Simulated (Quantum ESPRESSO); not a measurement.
# Monolayer T-SnSe2, strain +2 %: surface electronic structure, part 3 of 4

Wanted: the bands by layer, the work function or ionisation potential, and valence spectra of monolayer T-SnSe2, strain +2 %. Spin–orbit coupling is left out of the bands unless a step names it.

Quantum ESPRESSO 7.5; DFT, PBEsol, plane waves, ultrasoft GBRV pseudopotentials, scalar-relativistic.

So far, gap on the k-mesh (eV): step 3 (relaxation) 0.836.

### 4. Self-consistent run

The self-consistent run comes first.

Contents of scf.in:

```
&control
  calculation = 'scf'
  prefix = 'pes'
  outdir = './tmp'
  pseudo_dir = './pp'
  tprnfor = .true.
/
&system
  ibrav = 0
  nat = 3
  ntyp = 2
  ecutwfc = 40.0
  ecutrho = 200.0
  occupations = 'smearing'
  nbnd = 21
  smearing = 'fd'
  degauss = 0.00147
/
&electrons
  conv_thr = 1.8e-08
  mixing_beta = 0.3
  electron_maxstep = 120
  mixing_mode = 'local-TF'
/
ATOMIC_SPECIES
Se 78.9710 se_pbesol_v1.uspp.F.UPF
Sn 118.7100 sn_pbesol_v1.4.uspp.F.UPF
CELL_PARAMETERS angstrom
 3.887219880 0.000000000 0.000000000
 -1.943609940 3.366429600 0.000000000
 0.000000000 0.000000000 18.055728200
ATOMIC_POSITIONS crystal
Se 0.333333330 0.666666670 0.586000800
Sn 0.000000000 0.000000000 0.500000000
Se 0.666666670 0.333333330 0.413999200
K_POINTS automatic
12 12 1 0 0 0
```

Run with:

```sh
$ OMP_NUM_THREADS=1 mpirun -n 4 pw.x -nk 4 -in scf.in > scf.out
```

The program printed:

```text
[banner, memory and clock lines left out]
Program PWSCF v.7.5 starts

          URL

     Message from routine setup:
     using ibrav=0 with symmetry is DISCOURAGED, use correct ibrav instead

     G-vector sticks info

     bravais-lattice index     =            0
     lattice parameter (alat)  =       7.3458  a.u.
     unit-cell volume          =    1594.4843 (a.u.)^3
     number of atoms/cell      =            3
     number of atomic types    =            2
     number of electrons       =        26.00
     number of Kohn-Sham states=           21
     kinetic-energy cutoff     =      40.0000  Ry
     charge density cutoff     =     200.0000  Ry
     scf convergence threshold =      1.8E-08
     mixing beta               =       0.3000
     number of iterations used =            8  local-TF  mixing
     Exchange-correlation= SLA  PW   PSX  PSC
                           (   1   4  10   8   0   0   0)

     celldm(1)=   7.345781  celldm(2)=   0.000000  celldm(3)=   0.000000
     celldm(4)=   0.000000  celldm(5)=   0.000000  celldm(6)=   0.000000

     crystal axes: (cart. coord. in units of alat)
               a(1) = (   1.000000   0.000000   0.000000 )
               a(2) = (  -0.500000   0.866025   0.000000 )
               a(3) = (   0.000000   0.000000   4.644895 )

     reciprocal axes: (cart. coord. in units 2 pi/alat)
               b(1) = (  1.000000  0.577351 -0.000000 )
               b(2) = (  0.000000  1.154701  0.000000 )
               b(3) = (  0.000000 -0.000000  0.215290 )

     PseudoPot. # 1 for Se read from file:
     ./pp/se_pbesol_v1.uspp.F.UPF
     Pseudo is Ultrasoft + core correction, Zval =  6.0
     Generated by new atomic code, or converted to UPF format
     Using radial grid of  877 points,  6 beta functions with:
                l(1) =   0
                l(2) =   0
                l(3) =   1
                l(4) =   1
                l(5) =   2
                l(6) =   2
     Q(r) pseudized with  8 coefficients,  rinner =    1.300   1.300   1.300
                                                       1.300   1.300

     PseudoPot. # 2 for Sn read from file:
     ./pp/sn_pbesol_v1.4.uspp.F.UPF
     Pseudo is Ultrasoft + core correction, Zval = 14.0
     Generated by new atomic code, or converted to UPF format
     Using radial grid of  891 points,  6 beta functions with:
                l(1) =   0
                l(2) =   0
                l(3) =   1
                l(4) =   1
                l(5) =   2
                l(6) =   2
     Q(r) pseudized with  8 coefficients,  rinner =    1.350   1.350   1.350
                                                       1.350   1.350

     atomic species   valence    mass     pseudopotential
     Se                6.00    78.97100     Se( 1.00)
     Sn               14.00   118.71000     Sn( 1.00)

     12 Sym. Ops., with inversion, found

   Cartesian axes

     site n.     atom                  positions (alat units)
         1        Se     tau(   1) = (  -0.0000000   0.5773500   2.7219122  )
         2        Sn     tau(   2) = (   0.0000000   0.0000000   2.3224475  )
         3        Se     tau(   3) = (   0.5000000   0.2886750   1.9229828  )

     number of k points=    19  Fermi-Dirac smearing, width (Ry)=  0.0015
                       cart. coord. in units 2pi/alat
        k(    1) = (   0.0000000   0.0000000   0.0000000), wk =   0.0138889
        k(    2) = (   0.0000000   0.0962251   0.0000000), wk =   0.0833333
        k(    3) = (   0.0000000   0.1924502   0.0000000), wk =   0.0833333
        k(    4) = (   0.0000000   0.2886753   0.0000000), wk =   0.0833333
        k(    5) = (   0.0000000   0.3849004   0.0000000), wk =   0.0833333
        k(    6) = (   0.0000000   0.4811254   0.0000000), wk =   0.0833333
        k(    7) = (   0.0000000  -0.5773505   0.0000000), wk =   0.0416667
        k(    8) = (   0.0833333   0.1443376   0.0000000), wk =   0.0833333
        k(    9) = (   0.0833333   0.2405627   0.0000000), wk =   0.1666667
        k(   10) = (   0.0833333   0.3367878   0.0000000), wk =   0.1666667
        k(   11) = (   0.0833333   0.4330129   0.0000000), wk =   0.1666667
        k(   12) = (   0.0833333   0.5292380   0.0000000), wk =   0.1666667
        k(   13) = (   0.1666667   0.2886753   0.0000000), wk =   0.0833333
        k(   14) = (   0.1666667   0.3849004   0.0000000), wk =   0.1666667
        k(   15) = (   0.1666667   0.4811254   0.0000000), wk =   0.1666667
        k(   16) = (   0.1666667   0.5773505   0.0000000), wk =   0.0833333
        k(   17) = (   0.2500000   0.4330129   0.0000000), wk =   0.0833333
        k(   18) = (   0.2500000   0.5292380   0.0000000), wk =   0.1666667
        k(   19) = (   0.3333333   0.5773505   0.0000000), wk =   0.0277778

     Dense  grid:    76353 G-vectors     FFT dimensions: (  36,  36, 160)

     Smooth grid:    54443 G-vectors     FFT dimensions: (  30,  30, 144)

     Initial potential from superposition of free atoms

     starting charge      24.9998, renormalised to      26.0000

     negative rho (up, down):  2.274E-04 0.000E+00
     Starting wfcs are   17 randomized atomic wfcs +    4 random wfcs

     per-process dynamical memory:    62.9 Mb

     Self-consistent Calculation

     iteration #  1     ecut=    40.00 Ry     beta= 0.30
     Davidson diagonalization with overlap
     ethr =  1.00E-02,  avg # of iterations =  8.9

     negative rho (up, down):  1.820E-04 0.000E+00

     total energy              =    -245.70896843 Ry
     estimated scf accuracy    <       0.48332579 Ry

     iteration #  2     ecut=    40.00 Ry     beta= 0.30
     Davidson diagonalization with overlap
     ethr =  1.86E-03,  avg # of iterations =  2.1

     negative rho (up, down):  3.929E-04 0.000E+00

     total energy              =    -245.51330806 Ry
     estimated scf accuracy    <       0.31371476 Ry

     iteration #  3     ecut=    40.00 Ry     beta= 0.30
     Davidson diagonalization with overlap
     ethr =  1.21E-03,  avg # of iterations =  2.8

     negative rho (up, down):  3.335E-04 0.000E+00

     total energy              =    -245.58650362 Ry
     estimated scf accuracy    <       0.00841686 Ry

     iteration #  4     ecut=    40.00 Ry     beta= 0.30
     Davidson diagonalization with overlap
     ethr =  3.24E-05,  avg # of iterations =  6.9

     negative rho (up, down):  7.441E-04 0.000E+00

     total energy              =    -245.58531788 Ry
     estimated scf accuracy    <       0.00404004 Ry

     iteration #  5     ecut=    40.00 Ry     beta= 0.30
     Davidson diagonalization with overlap
     ethr =  1.55E-05,  avg # of iterations =  2.2

     negative rho (up, down):  8.061E-04 0.000E+00

     total energy              =    -245.58486640 Ry
     estimated scf accuracy    <       0.00175495 Ry

     iteration #  6     ecut=    40.00 Ry     beta= 0.30
     Davidson diagonalization with overlap
     ethr =  6.75E-06,  avg # of iterations =  2.5

     negative rho (up, down):  1.023E-03 0.000E+00

     total energy              =    -245.58529554 Ry
     estimated scf accuracy    <       0.00004507 Ry

     iteration #  7     ecut=    40.00 Ry     beta= 0.30
     Davidson diagonalization with overlap
     ethr =  1.73E-07,  avg # of iterations =  6.1

     negative rho (up, down):  1.031E-03 0.000E+00

     total energy              =    -245.58532590 Ry
     estimated scf accuracy    <       0.00002577 Ry

     iteration #  8     ecut=    40.00 Ry     beta= 0.30
     Davidson diagonalization with overlap
     ethr =  9.91E-08,  avg # of iterations =  1.4

     negative rho (up, down):  6.924E-04 0.000E+00

     total energy              =    -245.58531529 Ry
     estimated scf accuracy    <       0.00001532 Ry

     iteration #  9     ecut=    40.00 Ry     beta= 0.30
     Davidson diagonalization with overlap
     ethr =  5.89E-08,  avg # of iterations =  3.3

     negative rho (up, down):  6.607E-04 0.000E+00

     total energy              =    -245.58531885 Ry
     estimated scf accuracy    <       0.00000850 Ry

     iteration # 10     ecut=    40.00 Ry     beta= 0.30
     Davidson diagonalization with overlap
     ethr =  3.27E-08,  avg # of iterations =  1.2

     negative rho (up, down):  3.908E-04 0.000E+00

     total energy              =    -245.58531395 Ry
     estimated scf accuracy    <       0.00000467 Ry

     iteration # 11     ecut=    40.00 Ry     beta= 0.30
     Davidson diagonalization with overlap
     ethr =  1.80E-08,  avg # of iterations =  4.8

     negative rho (up, down):  3.766E-04 0.000E+00

     total energy              =    -245.58531542 Ry
     estimated scf accuracy    <       0.00000054 Ry

     iteration # 12     ecut=    40.00 Ry     beta= 0.30
     Davidson diagonalization with overlap
     ethr =  2.06E-09,  avg # of iterations =  3.4

     negative rho (up, down):  3.410E-04 0.000E+00

     total energy              =    -245.58531549 Ry
     estimated scf accuracy    <       0.00000015 Ry

     iteration # 13     ecut=    40.00 Ry     beta= 0.30
     Davidson diagonalization with overlap
     ethr =  5.80E-10,  avg # of iterations =  3.2

     negative rho (up, down):  3.385E-04 0.000E+00

     total energy              =    -245.58531555 Ry
     estimated scf accuracy    <       0.00000002 Ry

     iteration # 14     ecut=    40.00 Ry     beta= 0.30
     Davidson diagonalization with overlap
     ethr =  8.71E-11,  avg # of iterations =  3.6

     negative rho (up, down):  3.345E-04 0.000E+00

     End of self-consistent calculation

          k = 0.0000 0.0000 0.0000 (  6843 PWs)   bands (ev):

   -23.0656 -23.0656 -23.0356 -23.0239 -23.0239 -15.4588 -14.0901  -7.4845
    -2.9234  -2.6147  -2.6147  -2.2132  -2.2132  -0.6275   0.7919   2.4170
     2.4170   3.6081   3.8499   4.6473   5.9615

          k = 0.0000 0.0962 0.0000 (  6855 PWs)   bands (ev):

   -23.0683 -23.0635 -23.0340 -23.0252 -23.0235 -15.3951 -14.0475  -7.5145
    -3.2426  -2.8914  -2.8575  -2.5539  -2.1273  -0.2280   1.2378   2.2877
     2.5827   3.7547   3.9016   4.7966   5.7671

          k = 0.0000 0.1925 0.0000 (  6827 PWs)   bands (ev):

   -23.0763 -23.0585 -23.0312 -23.0264 -23.0219 -15.2089 -13.9302  -7.6426
    -4.2525  -3.2871  -3.2587  -2.8033  -2.0980   0.0807   1.6488   2.7653
     2.9855   3.9946   4.1424   5.1241   5.2813

          k = 0.0000 0.2887 0.0000 (  6817 PWs)   bands (ev):

   -23.0880 -23.0535 -23.0345 -23.0203 -23.0178 -14.9163 -13.7720  -7.9519
    -5.1254  -3.8510  -3.7122  -2.7006  -2.1645  -0.2647   1.9457   3.4040
     3.4424   4.1938   4.6705   4.9570   5.6135

          k = 0.0000 0.3849 0.0000 (  6831 PWs)   bands (ev):

   -23.1003 -23.0506 -23.0384 -23.0129 -23.0116 -14.5532 -13.6313  -8.4265
    -5.7648  -4.1550  -4.0553  -2.6219  -2.2634  -0.7674   2.0629   3.4791
     3.6602   4.3785   4.9595   5.4614   6.0693

          k = 0.0000 0.4811 0.0000 (  6798 PWs)   bands (ev):

   -23.1094 -23.0497 -23.0412 -23.0073 -23.0058 -14.1935 -13.5790  -8.8627
    -6.1790  -4.2750  -4.2067  -2.6054  -2.3424  -1.1329   2.0228   3.4551
     3.7553   4.0259   5.6835   6.2108   6.7678

          k = 0.0000-0.5774 0.0000 (  6772 PWs)   bands (ev):

   -23.1128 -23.0495 -23.0422 -23.0053 -23.0035 -14.0064 -13.6040  -9.0377
    -6.3275  -4.3504  -4.1884  -2.6179  -2.3718  -1.2602   1.9879   3.6110
     3.6925   3.7741   6.5926   6.6328   6.8432

          k = 0.0833 0.1443 0.0000 (  6825 PWs)   bands (ev):

   -23.0731 -23.0606 -23.0310 -23.0274 -23.0223 -15.2701 -13.9674  -7.5931
    -3.7946  -3.6563  -2.8809  -2.5108  -2.3369   0.1004   1.7688   2.2407
     2.9669   3.9923   4.0032   5.0505   5.3935

          k = 0.0833 0.2406 0.0000 (  6819 PWs)   bands (ev):

[...]
3.3877   4.1948   4.4282   5.0857   5.4726

          k = 0.0833 0.3368 0.0000 (  6829 PWs)   bands (ev):

[...]
3.5700   4.4050   4.8929   5.2379   5.8746

          k = 0.0833 0.4330 0.0000 (  6807 PWs)   bands (ev):

[...]
3.6455   4.3146   5.3735   5.9085   6.4358

          k = 0.0833 0.5292 0.0000 (  6804 PWs)   bands (ev):

[...]
3.6287   3.9626   6.1949   6.6820   7.1298

          k = 0.1667 0.2887 0.0000 (  6847 PWs)   bands (ev):

[...]
3.5273   4.4662   4.8327   5.3244   5.6529

          k = 0.1667 0.3849 0.0000 (  6823 PWs)   bands (ev):

[...]
3.7882   4.6160   5.2804   5.6739   5.9417

          k = 0.1667 0.4811 0.0000 (  6792 PWs)   bands (ev):

[...]
3.8717   4.4565   5.9184   6.4212   6.7374

          k = 0.1667 0.5774 0.0000 (  6788 PWs)   bands (ev):

   -23.1025 -23.0599 -23.0355 -23.0091 -23.0065 -13.8893 -13.5731  -9.0868
    -6.1061  -5.1285  -4.4842  -2.8237  -2.5797  -0.4552   3.1039   3.3030
     3.8055   4.3159   6.7456   6.7537   7.0449

          k = 0.2500 0.4330 0.0000 (  6825 PWs)   bands (ev):

   -23.0947 -23.0644 -23.0301 -23.0198 -23.0048 -14.0856 -13.5238  -8.8945
    -5.8363  -5.3187  -4.4377  -3.1143  -2.4194  -0.0652   2.8677   3.6851
     4.0688   5.2540   5.3370   5.9395   6.4392

          k = 0.2500 0.5292 0.0000 (  6775 PWs)   bands (ev):

   -23.0927 -23.0697 -23.0284 -23.0160 -23.0070 -13.8202 -13.5528  -9.1183
    -5.8552  -5.4837  -4.8446  -2.9339  -2.5701  -0.1472   3.1477   3.5581
     4.2713   5.1685   6.2927   6.5371   6.8003

          k = 0.3333 0.5774 0.0000 (  6768 PWs)   bands (ev):

   -23.0816 -23.0816 -23.0209 -23.0209 -23.0088 -13.6408 -13.6408  -9.1896
    -5.6332  -5.6332  -5.2150  -2.7493  -2.7493  -0.1147   3.3999   3.3999
     4.5533   5.8587   6.4961   6.4961   6.6835

     the Fermi energy is    -1.6775 ev

!    total energy              =    -245.58531558 Ry
     estimated scf accuracy    <          4.6E-09 Ry
     smearing contrib. (-TS)   =      -0.00000000 Ry
     internal energy E=F+TS    =    -245.58531558 Ry

     The total energy is F=E-TS. E is the sum of the following terms:
     one-electron contribution =    -678.49850043 Ry
     hartree contribution      =     346.17714521 Ry
     xc contribution           =    -101.36314508 Ry
     ewald contribution        =     188.09918472 Ry

     convergence has been achieved in  14 iterations

     negative rho (up, down):  3.345E-04 0.000E+00

     Forces acting on atoms (cartesian axes, Ry/au):

     atom    1 type  1   force =     0.00000000    0.00000000    0.00209341
     atom    2 type  2   force =     0.00000000    0.00000000    0.00000000
     atom    3 type  1   force =     0.00000000    0.00000000   -0.00209341

     Total force =     0.002961     Total SCF correction =     0.000080

     XML data file, charge density, pseudopotentials, collected wavefunctions

                                        0.00s GPU  (     324 calls)
```

The job ended after 22 s (4 MPI ranks of Arm Neoverse V2, shared host).

Numbers from this step:

* free energy: -3341.3584 eV
* Fermi energy: -1.677 eV
* gap on the k-mesh: 0.8378 eV

### 5. Planar potential and vacuum level

pp.x writes the bare plus Hartree potential and average.x takes its planar mean, whose flat part in the vacuum is the vacuum level.

Contents of pp.in:

```
&inputpp
  prefix = 'pes'
  outdir = './tmp'
  filplot = 'v.dat'
  plot_num = 11
/
```

Contents of average.in:

```
1
v.dat
1.0
400
3
3.779
```

Run with:

```sh
$ OMP_NUM_THREADS=1 pp.x -in pp.in > pp.out
$ OMP_NUM_THREADS=1 average.x < average.in > average.out
```

The program printed:

```text
[banner, memory and clock lines left out]
Program POST-PROC v.7.5 starts

          URL

     ./tmp/pes.save/

     IMPORTANT: XC functional enforced from input :
     Exchange-correlation= PBESOL
                           (   1   4  10   8   0   0   0)
     Any further DFT definition will be discarded
     Please, verify this is what you really want

     G-vector sticks info

     negative rho (up, down):  3.345E-04 0.000E+00

     Calling punch_plot, plot_num =  11
     Writing data to file  v.dat
     Message from routine chdens:
     namelist plot not found or invalid, exiting
```

Wall time 1.8 s (1 MPI rank).

This step gave:

| Item | Value |
| --- | --- |
| ionisation potential, upper face | 6.195 eV |
| upper vacuum level less the lowest empty level (Kohn–Sham affinity) | 5.357 eV |
| ionisation potential, lower face | 6.195 eV |

From the valence-band maximum. Planar mean, electrostatic potential against z:

z (Å), planar mean, electrostatic potential (eV) and a bar from the least value:
```
      0.0        6.2 ##############################
      0.5        6.2 ##############################
      1.0        6.2 ##############################
      1.5        6.2 ##############################
      2.0        6.2 ##############################
      2.5        6.2 ##############################
      3.0        6.2 ##############################
      3.5        6.2 ##############################
      4.0        6.2 ##############################
      4.5        6.2 ##############################
      5.0        6.2 ##############################
      5.5        6.1 ##############################
      6.0        5.7 #############################
      6.5        4.0 ##########################
      7.0       -3.1 #############
      7.5      -10.1 #
      8.0       -5.1 ##########
      8.5       -6.3 ########
      9.0      -10.4 
      9.5       -6.9 ######
     10.0       -4.5 ###########
     10.5      -10.0 #
     11.0       -4.3 ###########
     11.5        3.6 #########################
     12.0        5.6 #############################
     12.5        6.1 ##############################
     13.0        6.2 ##############################
     13.5        6.2 ##############################
     14.0        6.2 ##############################
     14.5        6.2 ##############################
     15.0        6.2 ##############################
     15.5        6.2 ##############################
     16.0        6.2 ##############################
     16.5        6.2 ##############################
     17.0        6.2 ##############################
     17.5        6.2 ##############################
     18.0        6.2 ##############################
```

(Part 3 of 4 ends here.)

[Logs are printed without paths, hosts, clocks, repeated set-up lines and the standing remarks that a program may print on its own settings, such as how far it seeks lower states.]

[Hosts, paths, dates, database ids (printed as entryN), source tags and the programs' standing remarks are cut or masked in the printed files.]

[Maps of the electrostatic potential energy from the unnamed code leave out the sawtooth potential of an applied field or a dipole correction, so their vacuum need not be flat; work functions include it.]
